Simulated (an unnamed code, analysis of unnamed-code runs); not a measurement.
## CdP2 (Pna2_1), nudged elastic band: V_P hop (3.6 Å) (q = 0)

Aim: the barrier of one jump in CdP2 (Pna2_1) at charge 0: V_P hop (3.6 Å). The model is a cell of 72 host atoms with 1 P taken out; P is the atom that moves.

Calculated with the unnamed code; plane-wave PAW DFT, PBEsol; nudged elastic band between two relaxed defect structures.

### Step 1. Starting point

The cell holds 71 atoms: 24 Cd and 47 P. Its edges and angles: a = 11.234 Å, b = 11.234 Å, c = 15.470 Å, α = 90.0°, β = 90.0°, γ = 122.7°. It derives from CdP2 (space group Pna2_1). Nearest the centre at fractional (0.249, 0.250, 0.551): P37 at 1.26 Å, P42 at 1.78 Å, P62 at 2.61 Å, Cd32 at 2.68 Å, P39 at 3.12 Å, Cd30 at 3.34 Å, Cd27 at 3.49 Å, Cd31 at 3.60 Å.

The cell's shortest repeat is 10.8 Å.

### Step 2. Relaxation of the start point, charge 0

The ends come first: from an unrelaxed start the top is counted from too high an energy, and the barrier comes out too low. Small random displacements break the symmetry of the ideal sites, so that the defect can distort if it gains by it. The cell holds an odd number of electrons, so the run is spin-polarised with the moment held at 1 μB.

File q0_M1.start/input.yaml:

```yaml
crystal:
  lattice:
    - [9.85872905, 5.38505584, 0.0]
    - [-9.85872905, 5.38505584, 0.0]
    - [0.0, 0.0, 15.46973576]
  atoms:
    - { symbol: Cd, position: [0.37345677, 0.02584606, 0.08246477] }
    - { symbol: Cd, position: [0.87345677, 0.52584606, 0.08246477] }
    - { symbol: Cd, position: [0.12654323, 0.47415394, 0.24913144] }
    - { symbol: Cd, position: [0.62654323, 0.97415394, 0.24913144] }
    - { symbol: Cd, position: [0.47415394, 0.62654323, 0.08246477] }
    - { symbol: Cd, position: [0.97415394, 0.12654323, 0.08246477] }
    - { symbol: Cd, position: [0.02584606, 0.87345677, 0.24913144] }
    - { symbol: Cd, position: [0.52584606, 0.37345677, 0.24913144] }
    - { symbol: P, position: [0.36766131, 0.86131821, 0.19911451] }
    - { symbol: P, position: [0.86766131, 0.36131821, 0.19911451] }
    - { symbol: P, position: [0.13233869, 0.63868179, 0.03244785] }
    - { symbol: P, position: [0.63233869, 0.13868179, 0.03244785] }
    - { symbol: P, position: [0.13868179, 0.13233869, 0.19911451] }
    - { symbol: P, position: [0.63868179, 0.63233869, 0.19911451] }
    - { symbol: P, position: [0.36131821, 0.36766131, 0.03244785] }
    - { symbol: P, position: [0.86131821, 0.86766131, 0.03244785] }
    - { symbol: P, position: [0.34095011, 0.21968677, 0.13418772] }
    - { symbol: P, position: [0.84095011, 0.71968677, 0.13418772] }
    - { symbol: P, position: [0.15904989, 0.28031323, 0.30085438] }
    - { symbol: P, position: [0.65904989, 0.78031323, 0.30085438] }
    - { symbol: P, position: [0.28031323, 0.65904989, 0.13418772] }
    - { symbol: P, position: [0.78031323, 0.15904989, 0.13418772] }
    - { symbol: P, position: [0.21968677, 0.84095011, 0.30085438] }
    - { symbol: P, position: [0.71968677, 0.34095011, 0.30085438] }
    - { symbol: Cd, position: [0.37345677, 0.02584606, 0.4157981] }
    - { symbol: Cd, position: [0.87345677, 0.52584606, 0.4157981] }
    - { symbol: Cd, position: [0.12654323, 0.47415394, 0.58246477] }
    - { symbol: Cd, position: [0.62654323, 0.97415394, 0.58246477] }
    - { symbol: Cd, position: [0.47415394, 0.62654323, 0.4157981] }
    - { symbol: Cd, position: [0.97415394, 0.12654323, 0.4157981] }
    - { symbol: Cd, position: [0.02584606, 0.87345677, 0.58246477] }
    - { symbol: Cd, position: [0.52584606, 0.37345677, 0.58246477] }
    - { symbol: P, position: [0.36766131, 0.86131821, 0.53244785] }
    - { symbol: P, position: [0.86766131, 0.36131821, 0.53244785] }
    - { symbol: P, position: [0.13233869, 0.63868179, 0.36578118] }
    - { symbol: P, position: [0.63233869, 0.13868179, 0.36578118] }
    - { symbol: P, position: [0.13868179, 0.13233869, 0.53244785] }
    - { symbol: P, position: [0.63868179, 0.63233869, 0.53244785] }
    - { symbol: P, position: [0.36131821, 0.36766131, 0.36578118] }
    - { symbol: P, position: [0.86131821, 0.86766131, 0.36578118] }
    - { symbol: P, position: [0.84095011, 0.71968677, 0.46752105] }
    - { symbol: P, position: [0.15904989, 0.28031323, 0.63418772] }
    - { symbol: P, position: [0.65904989, 0.78031323, 0.63418772] }
    - { symbol: P, position: [0.28031323, 0.65904989, 0.46752105] }
    - { symbol: P, position: [0.78031323, 0.15904989, 0.46752105] }
    - { symbol: P, position: [0.21968677, 0.84095011, 0.63418772] }
    - { symbol: P, position: [0.71968677, 0.34095011, 0.63418772] }
    - { symbol: Cd, position: [0.37345677, 0.02584606, 0.74913144] }
    - { symbol: Cd, position: [0.87345677, 0.52584606, 0.74913144] }
    - { symbol: Cd, position: [0.12654323, 0.47415394, 0.9157981] }
    - { symbol: Cd, position: [0.62654323, 0.97415394, 0.9157981] }
    - { symbol: Cd, position: [0.47415394, 0.62654323, 0.74913144] }
    - { symbol: Cd, position: [0.97415394, 0.12654323, 0.74913144] }
    - { symbol: Cd, position: [0.02584606, 0.87345677, 0.9157981] }
    - { symbol: Cd, position: [0.52584606, 0.37345677, 0.9157981] }
    - { symbol: P, position: [0.36766131, 0.86131821, 0.86578118] }
    - { symbol: P, position: [0.86766131, 0.36131821, 0.86578118] }
    - { symbol: P, position: [0.13233869, 0.63868179, 0.69911451] }
    - { symbol: P, position: [0.63233869, 0.13868179, 0.69911451] }
    - { symbol: P, position: [0.13868179, 0.13233869, 0.86578118] }
    - { symbol: P, position: [0.63868179, 0.63233869, 0.86578118] }
    - { symbol: P, position: [0.36131821, 0.36766131, 0.69911451] }
    - { symbol: P, position: [0.86131821, 0.86766131, 0.69911451] }
    - { symbol: P, position: [0.34095011, 0.21968677, 0.80085438] }
    - { symbol: P, position: [0.84095011, 0.71968677, 0.80085438] }
    - { symbol: P, position: [0.15904989, 0.28031323, 0.96752105] }
    - { symbol: P, position: [0.65904989, 0.78031323, 0.96752105] }
    - { symbol: P, position: [0.28031323, 0.65904989, 0.80085438] }
    - { symbol: P, position: [0.78031323, 0.15904989, 0.80085438] }
    - { symbol: P, position: [0.21968677, 0.84095011, 0.96752105] }
    - { symbol: P, position: [0.71968677, 0.34095011, 0.96752105] }
basis:
  ecutwfc: 420
  xc_grid: 2
hamiltonian:
  xc: pbesol
kpoints:
  mp_grid: { grid: [1, 1, 1], shift: [0.25, 0.25, 0.25] }
magnetization:
  spin_polarized: true
  initial_magnetization: 1
  spin_locking: { lock_magnetization: hard }
scf:
  occupations: { method: fixed }
  max_iter: 100
output:
  forces: true
relax:
  f_tol: 0.02
  max_steps: 70
  random_displacement: { amplitude: 0.03, seed: 843 }
```

The run is started by

```console
> dft run input.yaml --threads 32 --pin off --max-ram 84787MiB --backend cuda --events-out ev --progress --plain --runs-dir out --max-vram 78GiB
```

Numbers of over 12 decimals in the logs are rounded to 6 here.

The log of the run:

```text
[...]
Engine: dft, aarch64-unknown-linux-gnu
[...]
Pseudopotential: Cd, paw, valence charge 20, recommended cutoff 420 eV (normal), Cd.paw
Pseudopotential: P, paw, valence charge 5, recommended cutoff 420 eV (normal), P.paw
Functional definition: PBEsol
[...]
Crystal: 71 atoms, lattice volume = 1642.571 Å³
Basis set: ecut = 420 eV, 32099 PW (Γ), exchange–correlation on 160×160×216 points (8 copies of the dense FFT grid, shifted against one another)
Bands: 430, of which v1, the nominal top of the filled ones, is band 358 counted from 1 (357 counted from 0)
[...]
k-points: 1
[...]
Functional: x = pbesol(κ = 0.804, μ = 0.123457), c = pbesol(β = 0.046)
[...]
SCF iter   2: F=—  HF=-231211.004688 eV  |F-HF|=—  |Δ(HF+E_count)|=    7.96e0  Δρ=1.41e-2 (↑1.41e-2 ↓1.38e-2)  dr2=1.95e1  dr2_m=2.34e-2  M=1.000 μB ∫|m|=1.023 μB  β_m=0.56  ethr=3.10e-3  ⟨swp⟩=3.0  H [...]
[...]
SCF iter   9: F=-231205.260296 eV  HF=-231205.260296 eV  |F-HF|=4.06e-7  |Δ(HF+E_count)|=   1.43e-5  Δρ=7.36e-6 (↑7.30e-6 ↓7.36e-6)  dr2=4.63e-6  dr2_m=8.89e-9  M=1.000 μB ∫|m|=1.142 μB  ethr=1.40e-9  [...]
SCF 1 converged in 9 iterations: F = -231205.260296 eV  dr2 = 4.63e-6
[...]
relax step   1: F+E_penalty+E_count = -231205.26029558 eV  Δ(F+E_penalty+E_count) = +0.000e0 eV  max|allowed force component| = 6.972e-1 eV/Å  Δτ_max = 0.0000 Å  (9 SCF iters, dr2 threshold 1.00e-5 eV [...]
[...]
SCF iter   1: F=—  HF=-231205.812741 eV  |F-HF|=—  |Δ(HF+E_count)|=         —  Δρ=1.67e-3 (↑1.66e-3 ↓1.67e-3)  dr2=1.58e-1  dr2_m=6.29e-3  M=1.000 μB ∫|m|=1.113 μB  β_m=0.30  ethr=2.20e-5  ⟨swp⟩=2.5   [...]
[...]
spin=Collinear: Resta preconditioning applied to the charge; magnetization (m = ρ↑ − ρ↓) channel mixes plain (no charge-response kernel on spin).
[...]
SCF 7 converged in 7 iterations: F = -231206.009758 eV  dr2 = 1.46e-8
[...]
SCF converged after 7 iterations
[...]
```

It took 6.5 s on 1 × NVIDIA GB200 with 32 threads of Arm Neoverse V2, shared host; peak memory 1.5 GiB; 25 s of CPU time.

The steps of the relaxation:

| step | energy less that of the first step (eV) | largest force component (eV/Å) |
| --- | --- | --- |
| 1 | 0.0000 | 0.6972 |
| 2 | -0.5478 | 0.3710 |
| 3 | -0.6977 | 0.1719 |
| 4 | -0.7319 | 0.0868 |
| 5 | -0.7368 | 0.0732 |
| 6 | -0.7469 | 0.0377 |
| 7 | -0.7495 | 0.0115 |

The atoms that moved most (Å, from the sites as typed, ahead of the random displacement, the mean shift of all atoms taken out):

| atom | dx | dy | dz | length |
| --- | --- | --- | --- | --- |
| Cd32 | -0.030 | 0.303 | 0.340 | 0.457 |
| P37 | 0.206 | 0.274 | -0.236 | 0.416 |
| P39 | 0.175 | -0.256 | 0.220 | 0.380 |
| Cd29 | 0.109 | -0.206 | -0.065 | 0.242 |
| P42 | 0.143 | -0.048 | -0.162 | 0.221 |
| Cd31 | -0.095 | 0.126 | -0.087 | 0.180 |
| Cd8 | -0.069 | -0.071 | 0.105 | 0.144 |
| Cd27 | 0.100 | 0.019 | -0.022 | 0.104 |

Neighbours of P42 at the end:

| atom | distance (Å) |
| --- | --- |
| P62 | 2.185 |
| P37 | 2.192 |
| Cd27 | 2.546 |
| Cd53 | 2.596 |
| P64 | 3.612 |
| Cd30 | 3.657 |
| Cd31 | 3.749 |
| Cd32 | 3.803 |

Numbers from this step:

```
free energy                                                                                       : -231206.0098 eV
total moment                                                                                      : 1 μB
integral of the absolute spin density                                                             : 1.093 μB
spin contamination                                                                                : 0.002025
r.m.s. move of the farther half of the atoms                                                      : 0.02778 Å
largest move from the ideal geometry of this structure, a common shift of the far atoms taken out : 0.4577 Å
```

The relaxation gained 0.749 eV and ended with a largest force component of 0.011 eV/Å.

### Step 3. Relaxation of the end point, charge 0

The end point is relaxed in the same cell and settings, so that the two energies compare. Atoms more than 3.2 Å from the middle of the hop start where the first relaxation left them, the nearer ones on or close to their ideal places, with small random displacements.

File q0_M1.end/input.yaml:

```yaml
crystal:
  lattice:
    - [9.85872905, 5.38505584, 0.0]
    - [-9.85872905, 5.38505584, 0.0]
    - [0.0, 0.0, 15.46973576]
  atoms:
    - { symbol: Cd, position: [0.3737519, 0.02819143, 0.08177916] }
    - { symbol: Cd, position: [0.87423098, 0.5264029, 0.08275455] }
[... 16 atom lines left out ...]
    - { symbol: P, position: [0.16409305, 0.28178183, 0.3021719] }
[... 7 atom lines left out ...]
    - { symbol: Cd, position: [0.13447101, 0.47076116, 0.58090233] }
[... 1 atom line left out ...]
    - { symbol: Cd, position: [0.46172571, 0.60187174, 0.4114436] }
    - { symbol: Cd, position: [0.97882329, 0.12457082, 0.41823649] }
    - { symbol: Cd, position: [0.03383416, 0.88989534, 0.57673972] }
    - { symbol: Cd, position: [0.52584606, 0.37345677, 0.58246477] }
[... 4 atom lines left out ...]
    - { symbol: P, position: [0.13868179, 0.13233869, 0.53244785] }
[... 1 atom line left out ...]
    - { symbol: P, position: [0.36131821, 0.36766131, 0.36578118] }
[... 2 atom lines left out ...]
    - { symbol: P, position: [0.339262, 0.220089, 0.467147] }
[... 10 atom lines left out ...]
    - { symbol: Cd, position: [0.9782175, 0.12950478, 0.74451969] }
[... 8 atom lines left out ...]
    - { symbol: P, position: [0.36131821, 0.36766131, 0.69911451] }
[... 1 atom line left out ...]
    - { symbol: P, position: [0.34180685, 0.21999958, 0.80096959] }
[... 6 atom lines left out ...]
    - { symbol: P, position: [0.72086897, 0.34043679, 0.96777392] }
basis:
  ecutwfc: 420
  xc_grid: 2
hamiltonian:
  xc: pbesol
kpoints:
  mp_grid: { grid: [1, 1, 1], shift: [0.25, 0.25, 0.25] }
magnetization:
  spin_polarized: true
  initial_magnetization: 1
  spin_locking: { lock_magnetization: hard }
scf:
  occupations: { method: fixed }
  max_iter: 100
output:
  forces: true
relax:
  f_tol: 0.02
  max_steps: 70
  random_displacement: { amplitude: 0.01, seed: 843 }
```

The log of the run:

```text
[...]
Crystal: 71 atoms, lattice volume = 1642.571 Å³
Basis set: ecut = 420 eV, 32099 PW (Γ), exchange–correlation on 160×160×216 points (8 copies of the dense FFT grid, shifted against one another)
Bands: 430, of which v1, the nominal top of the filled ones, is band 358 counted from 1 (357 counted from 0)
[...]
k-points: 1
[...]
SCF iter   2: F=—  HF=-231210.870397 eV  |F-HF|=—  |Δ(HF+E_count)|=    7.97e0  Δρ=1.41e-2 (↑1.41e-2 ↓1.38e-2)  dr2=1.95e1  dr2_m=2.21e-2  M=1.000 μB ∫|m|=1.022 μB  β_m=0.56  ethr=3.10e-3  ⟨swp⟩=3.0  H [...]
[...]
SCF iter   9: F=-231205.131008 eV  HF=-231205.131009 eV  |F-HF|=3.56e-7  |Δ(HF+E_count)|=   1.61e-5  Δρ=7.39e-6 (↑7.39e-6 ↓7.37e-6)  dr2=4.70e-6  dr2_m=9.84e-9  M=1.000 μB ∫|m|=1.139 μB  ethr=1.40e-9  [...]
SCF 1 converged in 9 iterations: F = -231205.131008 eV  dr2 = 4.70e-6
[...]
relax step   1: F+E_penalty+E_count = -231205.13100835 eV  Δ(F+E_penalty+E_count) = +0.000e0 eV  max|allowed force component| = 1.405e0 eV/Å  Δτ_max = 0.0000 Å  (9 SCF iters, dr2 threshold 1.00e-5 eV, [...]
[...]
SCF 7 converged in 3 iterations: F = -231206.003658 eV  dr2 = 7.32e-8
[...]
SCF converged after 3 iterations
[...]
```

Wall time 6.6 s (1 × NVIDIA GB200 with 32 threads); peak memory 1.6 GiB; 24 s of CPU time.

Step by step:

| step | energy less that of the first step (eV) | largest force component (eV/Å) |
| --- | --- | --- |
| 1 | 0.0000 | 1.4046 |
| 2 | -0.6484 | 0.4804 |
| 3 | -0.8174 | 0.1833 |
| 4 | -0.8585 | 0.1019 |
| 5 | -0.8696 | 0.0575 |
| 6 | -0.8727 | 0.0197 |
| 7 | -0.8727 | 0.0197 |

The atoms that moved most (Å, from the sites as typed, ahead of the random displacement):

| atom | dx | dy | dz | length |
| --- | --- | --- | --- | --- |
| Cd53 | 0.028 | -0.330 | 0.413 | 0.529 |
| P62 | -0.209 | -0.292 | -0.243 | 0.434 |
| P37 | -0.169 | 0.263 | 0.223 | 0.384 |
| Cd29 | -0.044 | 0.220 | 0.060 | 0.232 |
| P64 | -0.139 | 0.039 | -0.173 | 0.226 |
| Cd52 | 0.110 | -0.135 | -0.102 | 0.202 |
| Cd27 | -0.161 | -0.055 | -0.008 | 0.170 |
| Cd8 | 0.081 | 0.090 | -0.107 | 0.162 |

Neighbours of P42 at the end:

| atom | distance (Å) |
| --- | --- |
| P37 | 2.175 |
| P39 | 2.198 |
| Cd25 | 2.529 |
| Cd32 | 2.587 |
| P19 | 3.543 |
| Cd30 | 3.599 |
| P62 | 3.680 |
| Cd31 | 3.744 |

Numbers from this step:

```yaml
free_energy: -231206.0037 eV
total_moment: 1 μB
integral_of_the_absolute_spin_density: 1.092 μB
spin_contamination: 0.001955
r_m_s_move_of_the_farther_half_of_the_atoms: 0.03192 Å
largest_move_from_the_ideal_geometry_of_this_structure_a_common_shift_of_the_far_atoms_taken_out: 0.4595 Å
```

The relaxation gained 0.873 eV and ended with a largest force component of 0.020 eV/Å. The end lies 0.006 eV above the start.

(Continued in part 2 of 2.)

[Logs are printed without paths, hosts, clocks, repeated set-up lines and the standing remarks that a program may print on its own settings, such as how far it seeks lower states.]

[Hosts, paths, dates, database ids (printed as entryN), source tags and the programs' standing remarks are cut or masked in the printed files.]
